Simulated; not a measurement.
## Charge state 0 of V_N-V_Al in AlN (F-43m)

How does the lattice of AlN (F-43m) respond to V_N-V_Al at charge 0, and which states lie at the filling edge? The model is a cell of 54 host atoms with 1 N and 1 Al taken out.

Calculated with an electronic-structure code; plane-wave PAW DFT, r2SCAN and PBEsol; relaxation and single points of a defect supercell.

**1. The structure**

The cell holds 52 atoms: 26 Al and 26 N. Cell: a = 9.270 Å, b = 9.270 Å, c = 9.270 Å, α = 60.0°, β = 60.0°, γ = 60.0°. It derives from AlN (space group F-43m). Nearest the centre at fractional (0.375, 0.375, 0.542): N12 at 2.38 Å, N24 at 2.38 Å, Al31 at 2.38 Å, Al43 at 2.38 Å, Al27 at 2.38 Å, N28 at 2.38 Å, N10 at 3.23 Å, N16 at 3.23 Å.

Coordinates:

```xyz
52
Lattice="0.0000 6.5546 6.5546 6.5546 0.0000 6.5546 6.5546 6.5546 0.0000" Properties=species:S:1:pos:R:3 pbc="T T T"
Al    0.0000    0.0000    0.0000
N     1.0924    1.0924    1.0924
Al    2.1849    2.1849    0.0000
N     3.2773    3.2773    1.0924
Al    4.3698    4.3698    0.0000
N     5.4622    5.4622    1.0924
Al    2.1849    0.0000    2.1849
N     3.2773    1.0924    3.2773
Al    4.3698    2.1849    2.1849
N     5.4622    3.2773    3.2773
Al    6.5546    4.3698    2.1849
N     7.6471    5.4622    3.2773
Al    4.3698    0.0000    4.3698
N     5.4622    1.0924    5.4622
Al    6.5546    2.1849    4.3698
N     7.6471    3.2773    5.4622
Al    8.7395    4.3698    4.3698
N     9.8320    5.4622    5.4622
Al    0.0000    2.1849    2.1849
N     1.0924    3.2773    3.2773
Al    2.1849    4.3698    2.1849
N     3.2773    5.4622    3.2773
Al    4.3698    6.5546    2.1849
N     5.4622    7.6471    3.2773
Al    2.1849    2.1849    4.3698
N     3.2773    3.2773    5.4622
Al    4.3698    4.3698    4.3698
N     7.6471    7.6471    5.4622
Al    4.3698    2.1849    6.5546
N     5.4622    3.2773    7.6471
Al    6.5546    4.3698    6.5546
N     7.6471    5.4622    7.6471
Al    8.7395    6.5546    6.5546
N     9.8320    7.6471    7.6471
Al    0.0000    4.3698    4.3698
N     1.0924    5.4622    5.4622
Al    2.1849    6.5546    4.3698
N     3.2773    7.6471    5.4622
Al    4.3698    8.7395    4.3698
N     5.4622    9.8320    5.4622
Al    2.1849    4.3698    6.5546
N     3.2773    5.4622    7.6471
Al    4.3698    6.5546    6.5546
N     5.4622    7.6471    7.6471
Al    6.5546    8.7395    6.5546
N     7.6471    9.8320    7.6471
Al    4.3698    4.3698    8.7395
N     5.4622    5.4622    9.8320
Al    6.5546    6.5546    8.7395
N     7.6471    7.6471    9.8320
Al    8.7395    8.7395    8.7395
N     9.8320    9.8320    9.8320
```

Screening for the image-charge correction: ε∞ = 4.64, ε0 = 8.52, computed on the host (DFPT, PBEsol, on the r2SCAN cell), and a cell off the functional's own equilibrium shifts the ionic part.

The cell's shortest repeat is 9.3 Å.

**2. Geometry, r2SCAN**

Random displacements of about 0.05 Å break the site symmetry at the start, so that the relaxation can reach a distorted minimum if there is one. Forces are taken at one point at (¼, ¼, ¼).

q0.relax/input.yaml

```yaml
crystal:
  lattice:
    - [0.0, 6.55463774, 6.55463774]
    - [6.55463774, 0.0, 6.55463774]
    - [6.55463774, 6.55463774, 0.0]
  atoms:
    - { symbol: Al, position: [0.0, 0.0, 0.0] }
    - { symbol: "N", position: [0.08333333, 0.08333333, 0.08333333] }
    - { symbol: Al, position: [0.0, 0.0, 0.33333333] }
    - { symbol: "N", position: [0.08333333, 0.08333333, 0.41666667] }
    - { symbol: Al, position: [0.0, 0.0, 0.66666667] }
    - { symbol: "N", position: [0.08333333, 0.08333333, 0.75] }
    - { symbol: Al, position: [0.0, 0.33333333, 0.0] }
    - { symbol: "N", position: [0.08333333, 0.41666667, 0.08333333] }
    - { symbol: Al, position: [0.0, 0.33333333, 0.33333333] }
    - { symbol: "N", position: [0.08333333, 0.41666667, 0.41666667] }
    - { symbol: Al, position: [0.0, 0.33333333, 0.66666667] }
    - { symbol: "N", position: [0.08333333, 0.41666667, 0.75] }
    - { symbol: Al, position: [0.0, 0.66666667, 0.0] }
    - { symbol: "N", position: [0.08333333, 0.75, 0.08333333] }
    - { symbol: Al, position: [0.0, 0.66666667, 0.33333333] }
    - { symbol: "N", position: [0.08333333, 0.75, 0.41666667] }
    - { symbol: Al, position: [0.0, 0.66666667, 0.66666667] }
    - { symbol: "N", position: [0.08333333, 0.75, 0.75] }
    - { symbol: Al, position: [0.33333333, 0.0, 0.0] }
    - { symbol: "N", position: [0.41666667, 0.08333333, 0.08333333] }
    - { symbol: Al, position: [0.33333333, 0.0, 0.33333333] }
    - { symbol: "N", position: [0.41666667, 0.08333333, 0.41666667] }
    - { symbol: Al, position: [0.33333333, 0.0, 0.66666667] }
    - { symbol: "N", position: [0.41666667, 0.08333333, 0.75] }
    - { symbol: Al, position: [0.33333333, 0.33333333, 0.0] }
    - { symbol: "N", position: [0.41666667, 0.41666667, 0.08333333] }
    - { symbol: Al, position: [0.33333333, 0.33333333, 0.33333333] }
    - { symbol: "N", position: [0.41666667, 0.41666667, 0.75] }
    - { symbol: Al, position: [0.33333333, 0.66666667, 0.0] }
    - { symbol: "N", position: [0.41666667, 0.75, 0.08333333] }
    - { symbol: Al, position: [0.33333333, 0.66666667, 0.33333333] }
    - { symbol: "N", position: [0.41666667, 0.75, 0.41666667] }
    - { symbol: Al, position: [0.33333333, 0.66666667, 0.66666667] }
    - { symbol: "N", position: [0.41666667, 0.75, 0.75] }
    - { symbol: Al, position: [0.66666667, 0.0, 0.0] }
    - { symbol: "N", position: [0.75, 0.08333333, 0.08333333] }
    - { symbol: Al, position: [0.66666667, 0.0, 0.33333333] }
    - { symbol: "N", position: [0.75, 0.08333333, 0.41666667] }
    - { symbol: Al, position: [0.66666667, 0.0, 0.66666667] }
    - { symbol: "N", position: [0.75, 0.08333333, 0.75] }
    - { symbol: Al, position: [0.66666667, 0.33333333, 0.0] }
    - { symbol: "N", position: [0.75, 0.41666667, 0.08333333] }
    - { symbol: Al, position: [0.66666667, 0.33333333, 0.33333333] }
    - { symbol: "N", position: [0.75, 0.41666667, 0.41666667] }
    - { symbol: Al, position: [0.66666667, 0.33333333, 0.66666667] }
    - { symbol: "N", position: [0.75, 0.41666667, 0.75] }
    - { symbol: Al, position: [0.66666667, 0.66666667, 0.0] }
    - { symbol: "N", position: [0.75, 0.75, 0.08333333] }
    - { symbol: Al, position: [0.66666667, 0.66666667, 0.33333333] }
    - { symbol: "N", position: [0.75, 0.75, 0.41666667] }
    - { symbol: Al, position: [0.66666667, 0.66666667, 0.66666667] }
    - { symbol: "N", position: [0.75, 0.75, 0.75] }
  host:
    repeats: [3, 3, 3]
    atoms:
      - { symbol: Al, position: [0.0, 0.0, 0.0] }
      - { symbol: "N", position: [0.25, 0.25, 0.25] }
basis:
  ecutwfc: 500
  xc_grid: 2
hamiltonian:
  xc: r2scan
kpoints:
  mp_grid: { grid: [1, 1, 1], shift: [0.25, 0.25, 0.25] }
scf:
  occupations: { method: fixed }
  max_iter: 60
output:
  forces: true
  charged_corrections:
    epsilon: 4.64
    static_epsilon: 8.52
    defect_position: [0.375, 0.375, 0.541667]
relax:
  f_tol: 0.02
  max_steps: 80
  random_displacement: { amplitude: 0.05, seed: 3564 }
checkpoint:
  write: "../q0.relax.run"
  compress: false
  write_wavefunctions: true
  write_every: 100000
```

Launch:

```sh
$ dft run input.yaml --threads 4 --pin off --max-ram 7536MiB --backend cpu --events-out ev --progress --plain --runs-dir out
```

Numbers of over 12 decimals in the logs are rounded to 6 here.

Log:

```text
[... repeated set-up lines and file paths are left out, and long positions are rounded to six places ...]
Engine: dft, aarch64-unknown-linux-gnu
Pseudopotentials: kind: paw
Pseudopotential: Al, paw, valence charge 3, recommended cutoff 500 eV (meta_gga), Al.paw
Pseudopotential: N, paw, valence charge 5, recommended cutoff 500 eV (meta_gga), N.paw
Functional definition: r2SCAN
  parameter k0 = 0.174
  parameter k1 = 0.065
  parameter a1 = 4.9479
  exchange = r2scan_x(k0 = k0, k1 = k1, a1 = a1)
  correlation = r2scan_c
Crystal: 52 atoms, lattice volume = 563.217 Å³
Basis set: ecut = 500 eV, 14331 PW (Γ), exchange–correlation on 144×144×144 points (8 copies of the dense FFT grid, shifted against one another)
Bands: 156, of which v1, the nominal top of the filled ones, is band 104 counted from 1 (103 counted from 0)
Symmetry: 1 space group operations
k-points: 1
Non-local potential: Al, projectors of the file, l = 0: 2, l = 1: 2, l = 2: 1
Non-local potential: N, projectors of the file, l = 0: 2, l = 1: 2, l = 2: 1
PAW form: soft (Blöchl's): semilocal exchange-correlation on the pseudo side does not see the compensation charge
PAW frozen core: Al, regenerated for the run's functional (the file was generated under x = pbe(κ = 0.804, μ = 0.219515), c = pbe(β = 0.066725))
PAW frozen core: N, regenerated for the run's functional (the file was generated under x = pbe(κ = 0.804, μ = 0.219515), c = pbe(β = 0.066725))
PAW one-centre angular grid: Al, 302 points (default); XC on 160 Gauss nodes
PAW one-centre angular grid: N, 302 points (default); XC on 160 Gauss nodes
Initial density: superposition of atomic densities (neutral atoms: chi_scale 0, normalization atom), corrected by the library's trained network
Initial wavefunctions: pseudopotential atomic-orbital guess
Functional: x = r2scan, c = r2scan; τ floored in thin density (d = 2e-4 eV/Å³)
SCF iter   1: F=—  HF=-24125.169287 eV  |F-HF|=—  |Δ(HF+E_count)|=         —  Δρ=2.15e-2  dr2=4.27e0  dr2_τ=4.22e0  ethr=1.77e-3  ⟨swp⟩=5.0  Hψ=542  notcnv=0  defer=50
preconditioner: auto → Resta (q_TF=auto, 2.311 Å⁻¹)  ε∞=3.6  [insulator: Δε(μ)=0.112 eV  Ē_g=13.875 eV  n_scr=112 (ndim 8)  ℏωp=22.6 eV  f_vac=0.000  ε∞_Penn≈3.6]
SCF iter   2: F=—  HF=-24128.578355 eV  |F-HF|=—  |Δ(HF+E_count)|=    3.41e0  Δρ=3.93e-2  dr2=1.38e1  dr2_τ=9.63e-1  ethr=1.77e-3  ⟨swp⟩=2.0  Hψ=246  notcnv=0  defer=49  recentre
SCF iter   3: F=—  HF=-24126.927755 eV  |F-HF|=—  |Δ(HF+E_count)|=    1.65e0  Δρ=1.88e-2  dr2=3.19e0  dr2_τ=1.53e-1  ethr=1.77e-3  ⟨swp⟩=2.0  Hψ=193  notcnv=0  defer=50
SCF iter   4: F=—  HF=-24127.092982 eV  |F-HF|=—  |Δ(HF+E_count)|=   1.65e-1  Δρ=2.37e-2  dr2=5.29e0  dr2_τ=3.15e-1  ethr=1.53e-3  ⟨swp⟩=2.0  Hψ=171  notcnv=0  defer=50
SCF iter   5: F=—  HF=-24127.042229 eV  |F-HF|=—  |Δ(HF+E_count)|=   5.08e-2  Δρ=2.14e-2  dr2=4.33e0  dr2_τ=1.21e-1  ethr=1.53e-3  ⟨swp⟩=2.0  Hψ=119  notcnv=0  defer=46
SCF iter   6: F=—  HF=-24126.825811 eV  |F-HF|=—  |Δ(HF+E_count)|=   2.16e-1  Δρ=1.84e-2  dr2=3.18e0  dr2_τ=7.07e-2  ethr=1.53e-3  ⟨swp⟩=1.0  Hψ=110  notcnv=0  defer=46
SCF iter   7: F=—  HF=-24126.956604 eV  |F-HF|=—  |Δ(HF+E_count)|=   1.31e-1  Δρ=1.95e-2  dr2=3.62e0  dr2_τ=1.31e-1  ethr=1.53e-3  ⟨swp⟩=1.0  Hψ=164  notcnv=0  defer=46
SCF iter   8: F=—  HF=-24126.867227 eV  |F-HF|=—  |Δ(HF+E_count)|=   8.94e-2  Δρ=1.82e-2  dr2=3.14e0  dr2_τ=2.78e-2  ethr=1.53e-3  ⟨swp⟩=1.0  Hψ=110  notcnv=0  defer=46
SCF iter   9: F=—  HF=-24126.733669 eV  |F-HF|=—  |Δ(HF+E_count)|=   1.34e-1  Δρ=7.44e-3  dr2=5.38e-1  dr2_τ=3.77e-3  ethr=1.51e-3  ⟨swp⟩=1.0  Hψ=110  notcnv=0  defer=46
SCF iter  10: F=—  HF=-24126.758299 eV  |F-HF|=—  |Δ(HF+E_count)|=   2.46e-2  Δρ=1.58e-2  dr2=2.35e0  dr2_τ=8.08e-2  ethr=2.58e-4  ⟨swp⟩=1.0  Hψ=110  notcnv=0  defer=46  recentre
SCF iter  11: F=—  HF=-24126.733184 eV  |F-HF|=—  |Δ(HF+E_count)|=   2.51e-2  Δρ=7.37e-3  dr2=5.09e-1  dr2_τ=1.45e-2  ethr=2.58e-4  ⟨swp⟩=1.0  Hψ=110  notcnv=0  defer=46
SCF iter  12: F=—  HF=-24126.738512 eV  |F-HF|=—  |Δ(HF+E_count)|=   5.33e-3  Δρ=1.03e-2  dr2=9.97e-1  dr2_τ=3.01e-2  ethr=2.45e-4  ⟨swp⟩=1.0  Hψ=164  notcnv=0  defer=46
SCF iter  13: F=—  HF=-24126.737115 eV  |F-HF|=—  |Δ(HF+E_count)|=   1.40e-3  Δρ=9.96e-3  dr2=9.51e-1  dr2_τ=2.86e-2  ethr=2.45e-4  ⟨swp⟩=1.0  Hψ=110  notcnv=0  defer=46
SCF iter  14: F=—  HF=-24126.742468 eV  |F-HF|=—  |Δ(HF+E_count)|=   5.35e-3  Δρ=1.31e-2  dr2=1.62e0  dr2_τ=5.14e-2  ethr=2.45e-4  ⟨swp⟩=1.0  Hψ=110  notcnv=0  defer=46
SCF iter  15: F=—  HF=-24126.729461 eV  |F-HF|=—  |Δ(HF+E_count)|=   1.30e-2  Δρ=2.68e-3  dr2=6.40e-2  dr2_τ=3.11e-3  ethr=2.45e-4  ⟨swp⟩=1.0  Hψ=110  notcnv=0  defer=46
SCF iter  16: F=—  HF=-24126.730863 eV  |F-HF|=—  |Δ(HF+E_count)|=   1.40e-3  Δρ=5.18e-3  dr2=2.56e-1  dr2_τ=1.06e-2  ethr=3.08e-5  ⟨swp⟩=1.0  Hψ=110  notcnv=0  defer=46  recentre
SCF iter  17: F=—  HF=-24126.729677 eV  |F-HF|=—  |Δ(HF+E_count)|=   1.19e-3  Δρ=1.43e-3  dr2=1.78e-2  dr2_τ=3.07e-4  ethr=3.08e-5  ⟨swp⟩=1.0  Hψ=110  notcnv=0  defer=46
SCF iter  18: F=—  HF=-24126.729798 eV  |F-HF|=—  |Δ(HF+E_count)|=   1.21e-4  Δρ=2.48e-3  dr2=5.69e-2  dr2_τ=1.67e-3  ethr=8.54e-6  ⟨swp⟩=1.0  Hψ=110  notcnv=0  defer=46  recentre
SCF iter  19: F=—  HF=-24126.729540 eV  |F-HF|=—  |Δ(HF+E_count)|=   2.59e-4  Δρ=3.63e-4  dr2=1.05e-3  dr2_τ=3.38e-5  ethr=8.54e-6  ⟨swp⟩=1.0  Hψ=110  notcnv=0  defer=46
SCF iter  20: F=—  HF=-24126.729276 eV  |F-HF|=—  |Δ(HF+E_count)|=   2.63e-4  Δρ=5.17e-4  dr2=2.38e-3  dr2_τ=7.77e-5  ethr=5.04e-7  ⟨swp⟩=1.0  Hψ=110  notcnv=0  defer=46
SCF iter  21: F=—  HF=-24126.729275 eV  |F-HF|=—  |Δ(HF+E_count)|=   1.98e-6  Δρ=6.41e-4  dr2=3.72e-3  dr2_τ=1.17e-4  ethr=5.04e-7  ⟨swp⟩=1.0  Hψ=110  notcnv=0  defer=46
SCF iter  22: F=—  HF=-24126.729256 eV  |F-HF|=—  |Δ(HF+E_count)|=   1.87e-5  Δρ=2.94e-4  dr2=7.98e-4  dr2_τ=2.45e-5  ethr=5.04e-7  ⟨swp⟩=1.0  Hψ=110  notcnv=0  defer=46
SCF iter  23: F=—  HF=-24126.729252 eV  |F-HF|=—  |Δ(HF+E_count)|=   3.99e-6  Δρ=1.10e-4  dr2=1.12e-4  dr2_τ=3.59e-6  ethr=3.84e-7  ⟨swp⟩=1.0  Hψ=110  notcnv=0  defer=46
SCF iter  24: F=-24126.729251 eV  HF=-24126.729251 eV  |F-HF|=5.64e-7  |Δ(HF+E_count)|=   4.35e-7  Δρ=8.89e-6  dr2=7.00e-7  dr2_τ=2.18e-8  ethr=4.81e-9  ⟨swp⟩=2.0  Hψ=351  notcnv=0
SCF 1 converged in 24 iterations: F = -24126.729251 eV  dr2 = 7.00e-7
  greatest PAW one-centre occupation: 0.803 electrons in one spin orbital (limit 2), on the N atom at site 11 (counted from 0), in its partial waves of l = 0
relax step   1: F+E_penalty+E_count = -24126.72925081 eV  Δ(F+E_penalty+E_count) = +0.000e0 eV  max|allowed force component| = 2.094e0 eV/Å  Δτ_max = 0.0000 Å  (24 SCF iters, dr2 threshold 1.00e-5 eV, accepted)
[... the SCF cycles and remarks between the steps are left out from here to the last step ...]
relax step   2: F+E_penalty+E_count = -24128.29893111 eV  Δ(F+E_penalty+E_count) = -1.570e0 eV  max|allowed force component| = 1.076e0 eV/Å  Δτ_max = 0.1666 Å  (15 SCF iters, dr2 threshold 1.00e-4 eV, accepted)
relax step   3: F+E_penalty+E_count = -24128.91982673 eV  Δ(F+E_penalty+E_count) = -6.209e-1 eV  max|allowed force component| = 2.550e-1 eV/Å  Δτ_max = 0.1117 Å  (15 SCF iters, dr2 threshold 7.24e-5 eV, accepted)
relax step   4: F+E_penalty+E_count = -24128.96389324 eV  Δ(F+E_penalty+E_count) = -4.407e-2 eV  max|allowed force component| = 2.850e-1 eV/Å  Δτ_max = 0.0675 Å  (12 SCF iters, dr2 threshold 4.06e-6 eV, accepted)
relax step   5: F+E_penalty+E_count = -24128.99270555 eV  Δ(F+E_penalty+E_count) = -2.881e-2 eV  max|allowed force component| = 1.520e-1 eV/Å  Δτ_max = 0.0353 Å  (11 SCF iters, dr2 threshold 5.08e-6 eV, accepted)
relax step   6: F+E_penalty+E_count = -24129.01804808 eV  Δ(F+E_penalty+E_count) = -2.534e-2 eV  max|allowed force component| = 7.134e-2 eV/Å  Δτ_max = 0.0697 Å  (12 SCF iters, dr2 threshold 6.56e-6 eV, accepted)
relax step   7: F+E_penalty+E_count = -24129.00451093 eV  Δ(F+E_penalty+E_count) = +1.354e-2 eV  max|allowed force component| = 2.834e-1 eV/Å  Δτ_max = 0.0529 Å  (13 SCF iters, dr2 threshold 1.12e-6 eV, rejected (line search))
relax step   8: F+E_penalty+E_count = -24129.02577532 eV  Δ(F+E_penalty+E_count) = -7.727e-3 eV  max|allowed force component| = 4.694e-2 eV/Å  Δτ_max = 0.0253 Å  (10 SCF iters, accepted)
relax step   9: F+E_penalty+E_count = -24129.04681522 eV  Δ(F+E_penalty+E_count) = -2.104e-2 eV  max|allowed force component| = 1.609e-1 eV/Å  Δτ_max = 0.0968 Å  (9 SCF iters, dr2 threshold 4.86e-7 eV, accepted)
relax step  10: F+E_penalty+E_count = -24128.82399341 eV  Δ(F+E_penalty+E_count) = +2.228e-1 eV  max|allowed force component| = 7.268e-1 eV/Å  Δτ_max = 0.1473 Å  (6 SCF iters, dr2 threshold 1.12e-5 eV, rejected (line search))
relax step  11: F+E_penalty+E_count = -24129.05190942 eV  Δ(F+E_penalty+E_count) = -5.094e-3 eV  max|allowed force component| = 2.028e-1 eV/Å  Δτ_max = 0.0408 Å  (9 SCF iters, accepted)
relax step  12: F+E_penalty+E_count = -24129.04585795 eV  Δ(F+E_penalty+E_count) = +6.051e-3 eV  max|allowed force component| = 2.464e-1 eV/Å  Δτ_max = 0.0421 Å  (5 SCF iters, dr2 threshold 4.11e-5 eV, rejected (line search))
relax step  13: F+E_penalty+E_count = -24129.06311975 eV  Δ(F+E_penalty+E_count) = -1.121e-2 eV  max|allowed force component| = 2.391e-2 eV/Å  Δτ_max = 0.0150 Å  (8 SCF iters, accepted)
SCF iter   1: F=—  HF=-24129.064135 eV  |F-HF|=—  |Δ(HF+E_count)|=         —  Δρ=3.91e-4  dr2=1.08e-3  dr2_τ=3.27e-3  ethr=4.04e-6  ⟨swp⟩=5.0  Hψ=313  notcnv=0  defer=50
SCF iter   2: F=—  HF=-24129.063833 eV  |F-HF|=—  |Δ(HF+E_count)|=   3.03e-4  Δρ=2.23e-4  dr2=2.98e-4  dr2_τ=1.81e-5  ethr=5.18e-7  ⟨swp⟩=2.0  Hψ=244  notcnv=0  defer=50
SCF iter   3: F=—  HF=-24129.063782 eV  |F-HF|=—  |Δ(HF+E_count)|=   5.02e-5  Δρ=1.27e-4  dr2=1.19e-4  dr2_τ=1.28e-5  ethr=1.43e-7  ⟨swp⟩=2.0  Hψ=192  notcnv=0  defer=45
SCF iter   4: F=—  HF=-24129.063770 eV  |F-HF|=—  |Δ(HF+E_count)|=   1.24e-5  Δρ=3.52e-5  dr2=5.78e-6  dr2_τ=1.08e-6  ethr=5.72e-8  ⟨swp⟩=2.0  Hψ=192  notcnv=0  defer=45
SCF iter   5: F=—  HF=-24129.063546 eV  |F-HF|=—  |Δ(HF+E_count)|=   2.24e-4  Δρ=1.37e-5  dr2=7.20e-7  dr2_τ=7.12e-8  ethr=2.78e-9  ⟨swp⟩=2.0  Hψ=202  notcnv=0  defer=45
SCF iter   6: F=-24129.063547 eV  HF=-24129.063547 eV  |F-HF|=2.14e-8  |Δ(HF+E_count)|=   4.85e-7  Δρ=3.35e-6  dr2=6.33e-8  dr2_τ=5.56e-9  ethr=4.81e-11  ⟨swp⟩=3.0  Hψ=558  notcnv=0
SCF 14 converged in 6 iterations: F = -24129.063547 eV  dr2 = 6.33e-8
relax step  14: F+E_penalty+E_count = -24129.06354689 eV  Δ(F+E_penalty+E_count) = -4.271e-4 eV  max|allowed force component| = 1.491e-2 eV/Å  Δτ_max = 0.0065 Å  (6 SCF iters, accepted)
NSCF: frozen V_eff on 1 k-points
the band table was solved once a step of the walk had ended and its energy, with any forces and stress, was formed, with the checks that follow a solve (925 applications of the Hamiltonian). They found nothing against the state; [...]
iter 1 solved again at ethr=3.05e-11 eV; its pass at ethr=3.10e-3 eV (dr2=6.33e-8 eV) is discarded
SCF iter   1: F=—  HF=-24129.063547 eV  |F-HF|=—  |Δ(HF+E_count)|=         —  Δρ=3.35e-6  dr2=6.34e-8  dr2_τ=5.56e-9  ethr=3.05e-11  ⟨swp⟩=1.0  Hψ=435  notcnv=0
SCF iter   2: F=-24129.063547 eV  HF=-24129.063547 eV  |F-HF|=1.82e-8  |Δ(HF+E_count)|=   1.70e-8  Δρ=1.85e-6  dr2=2.03e-8  dr2_τ=1.02e-9  ethr=3.05e-11  ⟨swp⟩=4.0  Hψ=368  notcnv=0
SCF 15 converged in 2 iterations: F = -24129.063547 eV  dr2 = 2.03e-8
NSCF: frozen V_eff on 1 k-points
the band table was solved once a step of the walk had ended and its energy, with any forces and stress, was formed, with the checks that follow a solve (639 applications of the Hamiltonian). They found nothing against the state; [...]
SCF converged after 2 iterations
Free energy (F): -24129.063547 eV
Harris-Foulkes:  -24129.063547 eV  (|F-HF|=1.82e-8)
Internal energy: -24129.063547 eV  (E = F + TS)
E sigma→0 (E₀):  -24129.063547 eV
Fermi energy:    8.006157 eV
--- Per-component energies (eV) ---
  E_band       = 217.238162
  E_kinetic    = 4179.678430
  E_local      = -6425.302290  (includes V_loc(G=0)·N_el)
  E_nonlocal   = 1415.382102
  E_hartree    = 2294.531382
  E_xc         = -2567.369305
  E_vxc        = -3094.471315  (∫ρ·V_xc dr)
  E_paw        = -15666.220663  (= ΣΔE_a)
  E_vpaw       = -613.792299  (= ΣTr[D̂ρ^β])
  E_aug_tail   = 0.000436  (compensation charges beyond the density's cutoff)
  E_vtau       = 166.680067  (kinetic-family band-sum trace: ∫τ·v_τ [+ j·A + Jᵃ·Aᵃ] dr)
  E_ewald      = -7357.432151
  E_core_change = -2.331488  (= ΣΔE_core)
  E_smearing   = -0.000000  (= −TS)
  E_closure    = -0.000000  (closes the sum)
  Σ components = -24129.063547   (vs F -24129.063547, Δ=0.00e0)
--- Forces (eV/Å), atoms counted from 1 ---
  atom   1  Al    -0.00295339     0.00051248     0.00246599
  atom   2  N      0.00258126     0.00207811    -0.00056714
  [... 7 atoms left out ...]
  atom  10  N      0.00248149     0.00102351    -0.00580948
  atom  11  Al    -0.00628290     0.00178248     0.00753079
  atom  12  N      0.00370624     0.00189836    -0.01310814
  [... 9 atoms left out ...]
  atom  22  N     -0.00281327    -0.00226455    -0.00012629
  atom  23  Al    -0.00079634    -0.00113639    -0.00033704
  atom  24  N     -0.00648940    -0.00225773    -0.00527574
  [... 2 atoms left out ...]
  atom  27  Al     0.00846498     0.00935284     0.00351322
  atom  28  N     -0.00281391    -0.00204744    -0.01194795
  [... 2 atoms left out ...]
  atom  31  Al    -0.01541579     0.00310741    -0.00183123
  [... 11 atoms left out ...]
  atom  43  Al     0.00783656     0.00031495    -0.00775278
  [... 9 atoms left out ...]
  max |Σ_I F_I| component: 7.81e-2 eV/Å
--- Band table (eV) ---
  k-point 0: bands = ["-9.4846", "-8.8174", "-8.5780", "-8.4136", [... 148 left out ...] "17.5091", "17.5981", "17.6154", "17.9304"]
--- Relaxed structure (14 steps of the walk, 11 accepted, 0 SCFs on fresh bases) ---
  F+E_penalty+E_count = -24129.06354689 eV   max|allowed force component| = 1.491e-2 eV/Å
  atoms:
    - { symbol: Al, position: [0.001286, 6.503054540307176e-5, -0.001136] }
    - { symbol: N, position: [0.083374, 0.082296, 0.086054] }
    [... 7 atoms left out ...]
    - { symbol: N, position: [0.083253, 0.416758, 0.418143] }
    - { symbol: Al, position: [0.001595, 0.332747, 0.673429] }
    - { symbol: N, position: [0.064655, 0.424064, 0.755230] }
    [... 9 atoms left out ...]
    - { symbol: N, position: [0.417976, 0.082005, 0.418302] }
    - { symbol: Al, position: [0.333957, 0.000403, 0.673532] }
    - { symbol: N, position: [0.425094, 0.063359, 0.755616] }
    [... 2 atoms left out ...]
    - { symbol: Al, position: [0.318616, 0.317365, 0.321084] }
    - { symbol: N, position: [0.426177, 0.424997, 0.755084] }
    [... 2 atoms left out ...]
    - { symbol: Al, position: [0.318730, 0.708227, 0.322265] }
    [... 11 atoms left out ...]
    - { symbol: Al, position: [0.709481, 0.317661, 0.321927] }
    [... 9 atoms left out ...]
```

The job ended after 2.3 min (4 threads of Arm Neoverse V1, shared host; peak memory 1.1 GiB; 8.7 min of CPU time).

(Continued in part 2 of 2.)

[Logs are printed without paths, hosts, clocks, repeated set-up lines and the standing remarks that a program may print on its own settings, such as how far it seeks lower states.]

[Hosts, paths, dates, database ids (printed as entryN), source tags and the programs' standing remarks are cut or masked in the printed files.]

[A defect's name tells the site on which it was built; relaxed atoms can leave that site.]

[For some hosts the program warned that the k-mesh of the response run may be too coarse for force constants and the static dielectric constant; such warnings are not shown here.]
